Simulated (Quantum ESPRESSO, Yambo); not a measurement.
# Excitons of SnS2 (P-3m1): kernels and approximations, part 4 of 4

Aim: follow the lowest exciton of SnS2 (P-3m1) as the mesh is refined.

Quantum ESPRESSO 7.5 and Yambo 5.3.0; PBE and many-body steps on it, plane waves. Known limits of the many-body steps: not at the basis limit; no spin-orbit coupling; coarse k mesh; bindings not settled in the k mesh.

So far. Step 17 (Empty states on the mesh, 12×12×6 mesh, 32 bands): On this mesh the gap is 1.359 eV. Step 19 (k mesh (12×12×6)): The lowest state lies at 2.559 eV, 0.258 eV under the direct gap.

### 20. Triplet (no exchange term)

Level of this step: Bethe-Salpeter equation on PBE with a scissors shift, plane waves, norm-conserving pseudopotentials (Yambo).

Input file bse13.in:

```
optics
bss
bse
em1s
dipoles
rim_cut
RandQpts= 1000000
RandGvec= 1 RL
Chimod= "HARTREE"
BSKmod= "SEX"
BSEmod= "resonant"
BSSmod= "d"
BSENGexx= 1 RL
BSENGBlk= 4 Ry
% BSEQptR
 1 | 1 |
%
% BSEBands
 14 | 18 |
%
% BEnRange
 0 | 5 | eV
%
% BDmRange
 0.1 | 0.1 | eV
%
BEnSteps= 101
% BLongDir
 1 | 0 | 0 |
%
% BndsRnXs
 5 | 32 |
%
NGsBlkXs= 4 Ry
% LongDrXs
 1 | 1 | 1 |
%
% KfnQP_E
 0.911 | 1.0 | 1.0 |
%
WRbsWF
FFTGvecs= 38 Ry
```

Command:

```sh
> OMP_NUM_THREADS=1 mpirun -n 8 yambo -F bse13.in -J bse13,bse12_W -C bse13 > bse13.log
```

The program printed:

```text
 Yambo, version 5.3.0

 [02] CORE Variables Setup
 =========================

  [... cell, symmetries and grids as in the set-up ...]

  [02.05] Energies & Occupations
  ==============================

  [X] === General ===
  [X] Electronic Temperature                        :  0.000000  0.000000 [eV K]
  [X] Bosonic    Temperature                        :  0.000000  0.000000 [eV K]
  [X] Finite Temperature mode                       : no
  [X] El. density                                   :  0.50124E+24 [cm-3]
[...]
=========================================

  [WARNING] [r,Vnl^pseudo] included in position and velocity dipoles.

  [WARNING] In case H contains other non local terms, these are neglected

 [07] Static Dielectric Matrix
 =============================

    [08.01.05.02] Main kernel loop
    ==============================

    [08.01.05.03] Wave-Function Phases
    ==================================

    [BSE] WF phases found       :  91.06667 [o/o]

   [08.01.06] BSE solver(s) @q1
   ============================

   [SLK-Digonalization]  Pools        :  2
   [SLK-Digonalization]  BLACS grid   :  2  2

   [08.01.07] Diago Solver @q1
   ===========================

 [11] Game Over & Game summary
```

Hardware: 8 MPI ranks of Arm Neoverse V1, shared host.

The lowest triplet lies at 2.512 eV; without spin-orbit coupling triplets are dark, so no spectrum is read.

The program warns that the window of bands cuts a degenerate level, which breaks the symmetry of states and spectrum.

### 21. Empty states on the mesh, 15×15×8 mesh, 32 bands

This step: Quantum ESPRESSO 7.5; DFT, PBE, plane waves, norm-conserving pseudopotentials.

Input file pw.in:

```
&control
  calculation = 'nscf'
  prefix = 'x'
  outdir = 'o'
  pseudo_dir = 'pseudo'
/
&system
  ibrav = 0
  nat = 3
  ntyp = 2
  ecutwfc = 84.0
  nbnd = 32
  force_symmorphic = .true.
/
&electrons
  conv_thr = 1e-9
  electron_maxstep = 80
  diago_full_acc = .true.
  diago_thr_init = 5e-6
/
ATOMIC_SPECIES
  Sn 118.71 Sn.upf
  S 32.06 S.upf
CELL_PARAMETERS angstrom
  3.6455998776 0.0000000284 0.0000000000
  -1.8227999634 3.1571820918 0.0000000000
  0.0000000000 0.0000000000 5.8934000000
ATOMIC_POSITIONS crystal
  Sn 0.0000000000 0.0000000000 0.0000000000
  S 0.3333333333 0.6666666667 0.2527495428
  S 0.6666666667 0.3333333333 0.7472504572
K_POINTS automatic
  15 15 8 0 0 0
```

Command:

```sh
> OMP_NUM_THREADS=1 mpirun -n 8 pw.x -nk 4 -in pw.in > pw.out
```

The program printed:

```text
[banner, memory and clock lines left out]
Program PWSCF v.7.5 starts

     Atomic positions and unit cell read from directory:
     o/x.save/

     Message from routine setup:
     using ibrav=0 with symmetry is DISCOURAGED, use correct ibrav instead

     bravais-lattice index     =            0
     lattice parameter (alat)  =       6.8892  a.u.
     unit-cell volume          =     457.7530 (a.u.)^3
     number of atoms/cell      =            3
     number of atomic types    =            2
     number of electrons       =        34.00
[...]
3        S      tau(   3) = (   0.5000000   0.2886751   1.2079894  )

     number of k points=   192

     Number of k-points >= 100: set verbosity='high' to print them.

     Dense  grid:    47651 G-vectors     FFT dimensions: (  45,  45,  72)

     The potential is recalculated from file :
     o/x.save/charge-density

     Starting wfcs are   21 randomized atomic wfcs +   11 random wfcs

     Band Structure Calculation

     End of band structure calculation

     Number of k-points >= 100: set verbosity='high' to print the bands.

     highest occupied, lowest unoccupied level (ev):     7.4740    8.8143

     XML data file, pseudopotentials, collected wavefunctions
```

The job ended after 34 s (8 MPI ranks; peak memory 0.45 GiB; 4.6 min of CPU time).

This step gave:

```
gap                                                           : 1.340 eV
k of the valence top                                          : 0.0667, 0.0667, 0
k of the conduction bottom                                    : 0, 0.4667, 0.375
least direct gap                                              : 1.857 eV
k points computed                                             : 192
lowest point of the top converged band, above the valence top : 14.10 eV
```

On this mesh the gap is 1.340 eV.

### 22. Conversion and set-up

This step: Yambo 5.3.0; conversion and set-up on PBE, plane waves, norm-conserving pseudopotentials.

Command:

```sh
> (cd o/x.save; p2y > p2y.log; mv SAVE ../..); yambo > setup.log
```

The program printed:

```text
 Yambo, version 5.3.0

 [02] CORE Variables Setup
 =========================

  [02.01] Unit cells
  ==================

  Cell kind             :  HCP
  Atoms in the cell     :  Sn  S
  number of Sn atoms    :  1
  number of S  atoms    :  2

  List of atomic masses
  Mass of Sn    :  118.7100
  Mass of S     :  32.06000

  List of atomic coordinates    : [cc]
  Sn1       :  0.000000  0.000000  0.000000  order 1
  S1       : -0.313360E-7   3.97747      2.81485     order 2
  S2       :  3.444593  1.988737  8.322063  order 3

[...]
BZ  Q-points                                      :  1800

 K/Q-points units:
 rlu = crystal or reduced units; cc = cartesian coordinates; iku = interal k-units

 Q [  1]        [rlu]:  0.000000  0.000000  0.000000
 Q [  2]        [rlu]:  0.000000  0.000000  0.125000
 Q [  3]        [rlu]:  0.000000  0.000000  0.250000
[...]
[... 38 further rows ...]
 Q [ 49]        [rlu]:  0.066667  0.133333  0.375000
 Q [ 50]        [rlu]:  0.066667  0.133333 -0.500000

 Remaining 142 points informations can be written running with -fatlog

  [03.01] X indexes
  =================

   [03.01.01] Sigma indexes
   ========================

 [06] Game Over & Game summary
```

### 23. k mesh (15×15×8)

This step: Bethe-Salpeter equation on PBE with a scissors shift, plane waves, norm-conserving pseudopotentials.

bse15.in, as its differences from bse13.in of step 20:

```diff
@@ -12,3 +12,3 @@
 BSSmod= "d"
-BSENGexx= 1 RL
+BSENGexx= 20 Ry
 BSENGBlk= 4 Ry
@@ -18,3 +18,3 @@
 % BSEBands
- 14 | 18 |
+ 15 | 18 |
 %
```

Command:

```sh
> OMP_NUM_THREADS=1 mpirun -n 8 yambo -F bse15.in -J bse15 -C bse15 > bse15.log
```

The program printed:

```text
 Yambo, version 5.3.0

 [02] CORE Variables Setup
 =========================

  [... cell, symmetries and grids as in the set-up ...]

  [02.05] Energies & Occupations
  ==============================

  [X] === General ===
  [X] Electronic Temperature                        :  0.000000  0.000000 [eV K]
  [X] Bosonic    Temperature                        :  0.000000  0.000000 [eV K]
  [X] Finite Temperature mode                       : no
  [X] El. density                                   :  0.50124E+24 [cm-3]
[...]
==========================================================

   [BSE] Exchange components :   699
   [BSE] Correlation components :    73   439

    [08.01.05.01] Screened interaction header I/O
    =============================================

    [08.01.05.02] Main kernel loop
    ==============================

    [08.01.05.03] Wave-Function Phases
    ==================================

    [BSE] WF phases found       :  94.54210 [o/o]

   [08.01.06] BSE solver(s) @q1
   ============================

   [SLK-Digonalization]  Pools        :  2
   [SLK-Digonalization]  BLACS grid   :  2  2

   [08.01.07] Diago Solver @q1
   ===========================

 [11] Game Over & Game summary
```

Numbers from this step:

```
transitions in the window                                      : 5400
direct gap of the transition levels                            : 2.768 eV
lowest state                                                   : 2.565 eV
first strong exciton (over a fiftieth of the strongest listed) : 2.653 eV
binding of the lowest state below the direct gap               : 0.2023 eV
Coulomb term of one mesh cell                                  : 0.1123 eV
```

The binding is 1.8 times the screened Coulomb term of one mesh cell (0.11 eV), so it is not shown settled.

The lowest state lies at 2.565 eV, 0.202 eV under the direct gap.

Field along x; broadening 0.1 eV; transition window only. Limits: finite bands, cutoff and mesh; no spin-orbit coupling; exciton not shown settled in the k mesh. Table of ε₂ by photon energy; read off at these points:

| photon energy (eV) | BSE | no electron-hole interaction |
| --- | --- | --- |
| 0.00 | 0.0288 | 0.0242 |
| 0.20 | 0.0321 | 0.0267 |
| 0.40 | 0.0360 | 0.0297 |
| 0.60 | 0.0407 | 0.0331 |
| 0.80 | 0.0464 | 0.0373 |
| 1.00 | 0.0535 | 0.0423 |
| 1.20 | 0.0625 | 0.0486 |
| 1.40 | 0.0742 | 0.0565 |
| 1.60 | 0.0901 | 0.0667 |
| 1.80 | 0.113 | 0.0804 |
| 2.00 | 0.147 | 0.0997 |
| 2.20 | 0.206 | 0.129 |
| 2.40 | 0.335 | 0.181 |
| 2.60 | 0.843 | 0.304 |
| 2.80 | 1.82 | 0.783 |
| 3.00 | 2.56 | 1.40 |
| 3.20 | 3.82 | 1.89 |
| 3.40 | 4.34 | 2.99 |
| 3.60 | 4.94 | 3.49 |
| 3.80 | 4.60 | 4.67 |
| 4.00 | 5.41 | 4.50 |
| 4.20 | 7.30 | 4.15 |
| 4.35 | 9.39 | 4.57 |
| 4.40 | 9.39 | 4.94 |
| 4.60 | 7.41 | 7.55 |
| 4.65 | 7.27 | 8.07 |
| 4.80 | 7.02 | 7.45 |
| 5.00 | 4.40 | 8.01 |

The window of bands is narrower than in the first exciton run, so this row is not like for like with it.

The program warns that the window of bands cuts a degenerate level, which breaks the symmetry of states and spectrum.

### 24. Triplet (no exchange term)

bse16.in, as its differences from bse15.in of step 23:

```diff
@@ -12,3 +12,3 @@
 BSSmod= "d"
-BSENGexx= 20 Ry
+BSENGexx= 1 RL
 BSENGBlk= 4 Ry
```

Command:

```sh
> OMP_NUM_THREADS=1 mpirun -n 8 yambo -F bse16.in -J bse16,bse15_W -C bse16 > bse16.log
```

The program printed:

```text
 Yambo, version 5.3.0

 [02] CORE Variables Setup
 =========================

  [... cell, symmetries and grids as in the set-up ...]

  [02.05] Energies & Occupations
  ==============================

  [X] === General ===
  [X] Electronic Temperature                        :  0.000000  0.000000 [eV K]
  [X] Bosonic    Temperature                        :  0.000000  0.000000 [eV K]
  [X] Finite Temperature mode                       : no
  [X] El. density                                   :  0.50124E+24 [cm-3]
[...]
=========================================

  [WARNING] [r,Vnl^pseudo] included in position and velocity dipoles.

  [WARNING] In case H contains other non local terms, these are neglected

 [07] Static Dielectric Matrix
 =============================

    [08.01.05.02] Main kernel loop
    ==============================

    [08.01.05.03] Wave-Function Phases
    ==================================

    [BSE] WF phases found       :  94.54210 [o/o]

   [08.01.06] BSE solver(s) @q1
   ============================

   [SLK-Digonalization]  Pools        :  2
   [SLK-Digonalization]  BLACS grid   :  2  2

   [08.01.07] Diago Solver @q1
   ===========================

 [11] Game Over & Game summary
```

The lowest triplet lies at 2.518 eV; without spin-orbit coupling triplets are dark, so no spectrum is read.

The program warns that the window of bands cuts a degenerate level, which breaks the symmetry of states and spectrum.

### 25. Spectrum in a wider window

Input file bse17.in:

```
optics
bss
bse
em1s
dipoles
rim_cut
RandQpts= 1000000
RandGvec= 1 RL
Chimod= "HARTREE"
BSKmod= "SEX"
BSEmod= "resonant"
BSSmod= "h"
BSENGexx= 20 Ry
BSENGBlk= 4 Ry
% BSEQptR
 1 | 1 |
%
% BSEBands
 15 | 21 |
%
% BEnRange
 0 | 8 | eV
%
% BDmRange
 0.1 | 0.1 | eV
%
BEnSteps= 161
% BLongDir
 1 | 0 | 0 |
%
% BndsRnXs
 5 | 32 |
%
NGsBlkXs= 4 Ry
% LongDrXs
 1 | 1 | 1 |
%
% KfnQP_E
 0.911 | 1.0 | 1.0 |
%
BSHayTrs= -0.02
FFTGvecs= 38 Ry
```

Command:

```sh
> OMP_NUM_THREADS=1 mpirun -n 8 yambo -F bse17.in -J bse17,bse15_W -C bse17 > bse17.log
```

The program printed:

```text
 Yambo, version 5.3.0

 [02] CORE Variables Setup
 =========================

  [... cell, symmetries and grids as in the set-up ...]

  [02.05] Energies & Occupations
  ==============================

  [X] === General ===
  [X] Electronic Temperature                        :  0.000000  0.000000 [eV K]
  [X] Bosonic    Temperature                        :  0.000000  0.000000 [eV K]
  [X] Finite Temperature mode                       : no
  [X] El. density                                   :  0.50124E+24 [cm-3]
[...]
============================

   [08.01.07] Haydock Solver in the optics basis @q1 using the hermitian scheme
   ============================================================================

   Accuracy (requested)      : -0.020000 [o/o]

   [WARNING] [EPS_extend] Possible inaccuracy in the EPS prolungation

   [WARNING] [EPS_extend] Possible inaccuracy in the EPS prolungation

   [WARNING] [EPS_extend] Possible inaccuracy in the EPS prolungation

[...]
[WARNING] [EPS_extend] Possible inaccuracy in the EPS prolungation

   [WARNING] [EPS_extend] Possible inaccuracy in the EPS prolungation
   Iterations                :  112

 [11] Game Over & Game summary
```

This step gave:

| Item | Value |
| --- | --- |
| transitions in the window | 21600 |
| direct gap of the transition levels | 2.768 eV |

Field along x; broadening 0.1 eV; transition window only. Limits: finite bands, cutoff and mesh; no spin-orbit coupling; exciton not shown settled in the k mesh. The ε₂ by photon energy; read off at these points:

| photon energy (eV) | BSE | no electron-hole interaction |
| --- | --- | --- |
| 0.000 | 0.0553 | 0.0438 |
| 0.250 | 0.0621 | 0.0486 |
| 0.500 | 0.0705 | 0.0543 |
| 0.750 | 0.0808 | 0.0612 |
| 1.000 | 0.0938 | 0.0698 |
| 1.250 | 0.111 | 0.0806 |
| 1.500 | 0.134 | 0.0946 |
| 1.750 | 0.167 | 0.114 |
| 2.000 | 0.220 | 0.141 |
| 2.250 | 0.319 | 0.186 |
| 2.500 | 0.622 | 0.280 |
| 2.750 | 1.86 | 0.675 |
| 3.000 | 2.93 | 1.47 |
| 3.250 | 4.63 | 2.17 |
| 3.500 | 5.44 | 3.27 |
| 3.750 | 5.50 | 4.71 |
| 4.000 | 6.75 | 4.67 |
| 4.250 | 10.9 | 4.43 |
| 4.500 | 12.7 | 6.43 |
| 4.700 | 14.0 | 8.56 |
| 4.750 | 14.0 | 8.41 |
| 5.000 | 9.71 | 10.1 |
| 5.250 | 11.5 | 9.77 |
| 5.450 | 16.9 | 8.87 |
| 5.500 | 15.8 | 8.24 |
| 5.750 | 10.5 | 9.28 |
| 6.000 | 8.09 | 9.70 |
| 6.200 | 7.03 | 13.2 |
| 6.250 | 6.43 | 12.6 |
| 6.500 | 5.35 | 10.2 |
| 6.750 | 5.02 | 8.43 |
| 6.900 | 6.47 | 7.38 |
| 7.000 | 5.50 | 7.95 |
| 7.250 | 4.01 | 7.79 |
| 7.500 | 3.23 | 6.63 |
| 7.750 | 2.91 | 5.24 |
| 8.000 | 2.39 | 4.43 |

The program warns that the window of bands cuts a degenerate level, which breaks the symmetry of states and spectrum.

### 26. The runs together

| run | mesh | transitions | broadening (eV) | direct gap (eV) | lowest state (eV) | binding (eV) | mesh cell's term (eV) | tallest peak (eV) | height |
| --- | --- | --- | --- | --- | --- | --- | --- | --- | --- |
| excitons | 3×3×2 | 90 | 0.1 | 2.831 | 2.602 | 0.230 | 0.352 | 4.35 | 55.1 |
| triplet (no exchange term) | 3×3×2 | 90 | 0.1 | 2.831 | 2.488 | 0.344 | 0.352 | - | - |
| k mesh (6×6×4) | 6×6×4 | 720 | 0.1 | 2.796 | 2.464 | 0.332 | 0.248 | 4.30 | 27.4 |
| triplet (no exchange term) | 6×6×4 | 720 | 0.1 | 2.796 | 2.426 | 0.370 | 0.248 | - | - |
| k mesh (9×9×6) | 9×9×6 | 2430 | 0.1 | 2.799 | 2.529 | 0.270 | 0.173 | 4.25 | 21.2 |
| triplet (no exchange term) | 9×9×6 | 2430 | 0.1 | 2.799 | 2.488 | 0.312 | 0.173 | - | - |
| k mesh (12×12×6) | 12×12×6 | 3456 | 0.1 | 2.818 | 2.559 | 0.258 | 0.143 | 4.30 | 18.2 |
| triplet (no exchange term) | 12×12×6 | 3456 | 0.1 | 2.818 | 2.512 | 0.306 | 0.143 | - | - |
| k mesh (15×15×8) | 15×15×8 | 5400 | 0.1 | 2.768 | 2.565 | 0.202 | 0.112 | 4.35 | 9.39 |
| triplet (no exchange term) | 15×15×8 | 5400 | 0.1 | 2.768 | 2.518 | 0.250 | 0.112 | - | - |
| spectrum in a wider window | 15×15×8 | 21600 | 0.1 | 2.768 | - | - | - | 5.45 | 16.9 |

### 27. Results

| Item | Value |
| --- | --- |
| excitons | lowest state 2.602 eV (not settled in the k mesh) |
| triplet (no exchange term) | lowest state 2.488 eV (not settled in the k mesh) |
| k mesh (6×6×4) | lowest state 2.464 eV (not settled in the k mesh) |
| triplet (no exchange term) | lowest state 2.426 eV (not settled in the k mesh) |
| k mesh (9×9×6) | lowest state 2.529 eV (not settled in the k mesh) |
| triplet (no exchange term) | lowest state 2.488 eV (not settled in the k mesh) |
| k mesh (12×12×6) | lowest state 2.559 eV (not settled in the k mesh) |
| triplet (no exchange term) | lowest state 2.512 eV |
| k mesh (15×15×8) | lowest state 2.565 eV (not settled in the k mesh) |
| triplet (no exchange term) | lowest state 2.518 eV |

On the 3×3×2 mesh the lowest exciton lies at 2.602 eV, 0.230 eV below the direct gap; one cell of the mesh carries a screened Coulomb term of 0.35 eV by a cubic estimate, rough for this lattice, so this binding is not shown settled. That state is dark or weak; the first strong one lies at 2.883 eV. Bindings below are those of the lowest state. Triplet (no exchange term), against «excitons (3×3×2)»: the lowest state moves by −0.114 eV (keys changed: BSENGexx). Triplets are dark. k mesh (6×6×4), against «excitons (3×3×2)»: the lowest state moves by −0.138 eV. Triplet (no exchange term), against «k mesh (6×6×4)»: the lowest state moves by −0.037 eV (keys changed: BSENGexx). Triplets are dark. k mesh (9×9×6), against «k mesh (6×6×4)»: the lowest state moves by +0.066 eV. Triplet (no exchange term), against «k mesh (9×9×6)»: the lowest state moves by −0.042 eV (keys changed: BSENGexx). Triplets are dark. k mesh (12×12×6), against «k mesh (9×9×6)»: the lowest state moves by +0.030 eV (keys changed: BSEBands, the mesh and the band window). Triplet (no exchange term), against «k mesh (12×12×6)»: the lowest state moves by −0.047 eV (keys changed: BSENGexx). Triplets are dark. k mesh (15×15×8), against «k mesh (12×12×6)»: the lowest state moves by +0.006 eV (keys changed: BSEBands, the mesh and the band window). Triplet (no exchange term), against «k mesh (15×15×8)»: the lowest state moves by −0.047 eV (keys changed: BSENGexx). Triplets are dark. A rigid shift treats all transitions alike. In the G0W0 table the openings from the upper filled bands to the empty bands at the same k run from +0.79 to +0.97 eV (median +0.88), where the shift is +0.91 eV, so peaks stand off by such differences. Lines within a few meV of each other can be one level split by numerical noise, or distinct levels. Screening is static and electronic alone, and only transitions inside the band window count. The 3×3×2 mesh is coarse for this cell, which bears on the long-range parts of exchange and screening. The many-body steps are scalar-relativistic: spin-orbit coupling is not in them.

[Paths, hosts, dates, memory and timing lines, banners, echoed tables and standing remarks are left out of the program output.]

[Logs are printed without paths, hosts, clocks, repeated set-up lines and the standing remarks that a program may print on its own settings, such as how far it seeks lower states.]

[Runs of the session that timed out or met a known fault of the program may be left out.]

[Hosts, paths, dates, database ids (printed as entryN), source tags and the programs' standing remarks are cut or masked in the printed files.]
